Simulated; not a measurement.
# NaNbO3 (R-3): a many-body input that goes wrong, and its mend

What is wrong with this input for NaNbO3 (R-3)?

Program: an electronic-structure code. Level of theory: G0W0 on LDA, plane waves, PAW. Results are calculated unless marked as measured.

**1. The structure**

The structure is trigonal, space group R-3 (No. 148). The conventional cell has a = 5.335 Å, b = 5.335 Å, c = 15.611 Å, α = 90.00°, β = 90.00°, γ = 120.00°. Nearest to Na lie 6 O at 2.37 to 2.46 Å. Nearest to Nb lie 6 O at 1.89 to 2.11 Å. Nearest to O lie 2 Nb at 1.89 to 2.11 Å and 2 Na at 2.37 to 2.46 Å. Farther neighbours and most contacts between anions are not listed.

Geometry: measured cell, ions relaxed with LDA. The runs that relaxed it are not among those shown. The default PAW set here is soft_2. Its files were made with PBE.

**2. First try**

input.yaml

```yaml
crystal:
  lattice:
    - [2.6675, 1.5400818431, 5.2036666667]
    - [-2.6675, 1.5400818431, 5.2036666667]
    - [0.0, -3.0801636861, 5.2036666667]
  atoms:
    - { symbol: Na, position: [0.3582440726, 0.3582440726, 0.3582440726] }
    - { symbol: Na, position: [0.6417559274, 0.6417559274, 0.6417559274] }
    - { symbol: Nb, position: [0.149572231, 0.149572231, 0.149572231] }
    - { symbol: Nb, position: [0.850427769, 0.850427769, 0.850427769] }
    - { symbol: O, position: [0.5598637174, 0.9713129731, 0.1832226027] }
    - { symbol: O, position: [0.1832226027, 0.5598637174, 0.9713129731] }
    - { symbol: O, position: [0.9713129731, 0.1832226027, 0.5598637174] }
    - { symbol: O, position: [0.4401362826, 0.0286870269, 0.8167773973] }
    - { symbol: O, position: [0.8167773973, 0.4401362826, 0.0286870269] }
    - { symbol: O, position: [0.0286870269, 0.8167773973, 0.4401362826] }
kpoints:
  mp_grid: { grid: [4, 4, 4] }
hamiltonian:
  xc: lda
scf:
  occupations: { method: fixed }
gw:
  n_empty_bands: 135
  ecut_chi: 60
  qp_bands: [v3, c3]
  qp_kpoints: band_edges
  screening: { model: contour_deformation }
  static_remainder: true
```

Run with:

```
$ dft run input.yaml --threads 3 --pin off --max-ram 92160MiB --backend cpu --events-out ev --progress --plain --runs-dir out
```

Numbers of over 12 decimals in the logs are rounded to 6 here.

The program printed:

```text
Error: gw.static_remainder: true with hamiltonian.pseudopotentials.kind: paw|paw_fr|all_electron — the remainder's closure is formed of plane waves alone, without the terms of the atoms; leave out gw.static_remainder, or use kind: nc
```

Elapsed: 0.05 s, on 3 threads of AMD EPYC 7R13 (Zen 3), shared host; peak memory 0.037 GiB.

**What went wrong?**

The input was rejected at the start.

The program's message: “Error: gw.static_remainder: true with hamiltonian.pseudopotentials.kind: paw|paw_fr|all_electron — the remainder's closure is formed of plane waves alone, without the terms of the atoms; leave out gw. …”

The fault: static remainder on PAW. The remainder's closure is built from plane waves alone and lacks the terms inside the atoms.

**3. A better input**

G0W0 replaces the xc potential by the self-energy, built once from these orbitals. Only a window of levels is corrected, while the sums run over the empty bands that the input names.

input.yaml, as its differences from that of step 2:

```diff
@@ -23,4 +23,4 @@
 gw:
-  n_empty_bands: 135
-  ecut_chi: 60
+  n_empty_bands: 115
+  ecut_chi: 54
   qp_bands: [v3, c3]
@@ -28,2 +28 @@
   screening: { model: contour_deformation }
-  static_remainder: true
```

Run with:

```
$ dft run input.yaml --threads 3 --pin off --max-ram 92160MiB --backend cuda --events-out ev --progress --plain --runs-dir out --devices 1 --max-vram 13GiB
```

The program printed:

```text
GPUs: using 1 of 1 available (devices: 1).
[...]
device memory: the entry about to start is reckoned to put 3.5 GiB on a device that reports 50.6 GiB free (of which the cap on the GPU budget leaves the run 13.0 GiB)
GPU FFT provider: cuFFT
GPU libraries: cuBLAS 13.8.2, cuFFT 12.4.0, cuSOLVER 12.3.4
Crystal: 10 atoms, lattice volume = 128.265 Å³
Basis set: ecut = 420 eV, 2489 PW (Γ)
Bands: 50, of which v1, the nominal top of the filled ones, is band 40 counted from 1 (39 counted from 0)
Symmetry: 6 space group operations
[...]
k-points: 14 of 64
[...]
GPU buffer pool allocated for 91125 grid points (all kernels)
GPU transforms: local potential and band sums: pruned to the plane-wave sphere, on 45×45×45
[...]
SCF iter   1: F=—  HF=-15160.517853 eV  |F-HF|=—  |Δ(HF+E_count)|=         —  Δρ=1.88e-2  dr2=4.06e-1  ethr=1.77e-3  ⟨swp⟩=5.0  Hψ=2379  notcnv=0  defer=108
[...]
0    38      5.3739   -25.9050     4.7468   -20.9729  0.7498     5.1880     5.1885  root
     0    39      5.3739   -25.9050     4.7468   -20.9729  0.7498     5.1880     5.1885  root
     0    40      5.4291   -25.6346     4.6878   -20.7493  0.7476     5.2309     5.2315  root
     0    41     10.1656   -13.7563    -4.8718   -20.5836  0.7770    12.1891    12.1210  root
     0    42     10.1669   -13.3484    -4.5684   -19.8007  0.7784    12.1116    12.0508  root
     0    43     10.5516   -14.6179    -4.5482   -21.1536  0.7714    12.6105    12.5391  root
     1    38      5.2212   -25.2843     4.7172   -20.3255  0.7469     4.9786     4.9796  root
     1    39      5.3976   -25.7219     4.7133   -20.8107  0.7490     5.1991     5.1997  root
[...]
13    40      5.4153   -25.9956     4.7402   -21.0775  0.7504     5.2370     5.2375  root
    13    41      9.9622   -13.2855    -4.8058   -20.0063  0.7826    11.9384    11.8773  root
    13    42     10.4435   -13.8498    -4.6674   -20.4197  0.7727    12.4132    12.3460  root
    13    43     10.5495   -14.6979    -4.5062   -21.1953  0.7714    12.6120    12.5407  root
[key lines of the parts left out:]
SCF converged after 7 iterations
Free energy (F): -15160.417861 eV
Fermi energy:    5.516099 eV
```

It took 11 s on 1 × NVIDIA H100 80GB HBM3 (shared by 6 runs) with 3 threads; peak memory 1.2 GiB; 17 s of CPU time.

This step gave:

```
bands summed                                 : 155
RPA ε∞ on this mesh (eigenvalues)            : 2.840, 4.467, 4.467
plane waves in the screening matrix          : 121
q-points in the mesh                         : 64
G0W0 gap on the mesh                         : 6.219 eV
k of the valence top                         : 0, -0.5, -0.5
k of the conduction bottom                   : 0, -0.5, -0.5
starting gap on the mesh                     : 4.129 eV
Z at the valence top                         : 0.7496
Z at the conduction bottom                   : 0.7872
least direct G0W0 gap on the computed points : 6.219 eV
```

The gap on the mesh goes from 4.13 eV to 6.22 eV, a correction of +2.09 eV. Between the two edge states, bare exchange in place of the xc potential would open the gap by 11.25 eV, and correlation takes back 9.16 eV.

**4. Results**

| Quantity | Value |
| --- | --- |
| first try | refused after 0.05 s |
| better run | G0W0 gap on the mesh 6.22 eV (4×4×4 mesh, 115 empty bands, screening to 54 eV) |

What this shows: The second run differs in: empty bands, screening cutoff (eV) and static remainder. Bands and cutoff are finite, so the gap is not at the basis limit. The miss can reach some tenths of an eV and take either sign; the mesh is an error of its own. The many-body steps are scalar-relativistic: spin-orbit coupling is not in them.

[Paths, hosts, dates, memory and timing lines, banners, echoed tables and standing remarks are left out of the program output.]

[Logs are printed without paths, hosts, clocks, repeated set-up lines and the standing remarks that a program may print on its own settings, such as how far it seeks lower states.]

[Runs of the session that timed out or met a known fault of the program may be left out.]

[Cells called generated may have been cut or substituted from an entry of the Crystallography Open Database or the Materials Project.]

[Hosts, paths, dates, database ids (printed as entryN), source tags and the programs' standing remarks are cut or masked in the printed files.]
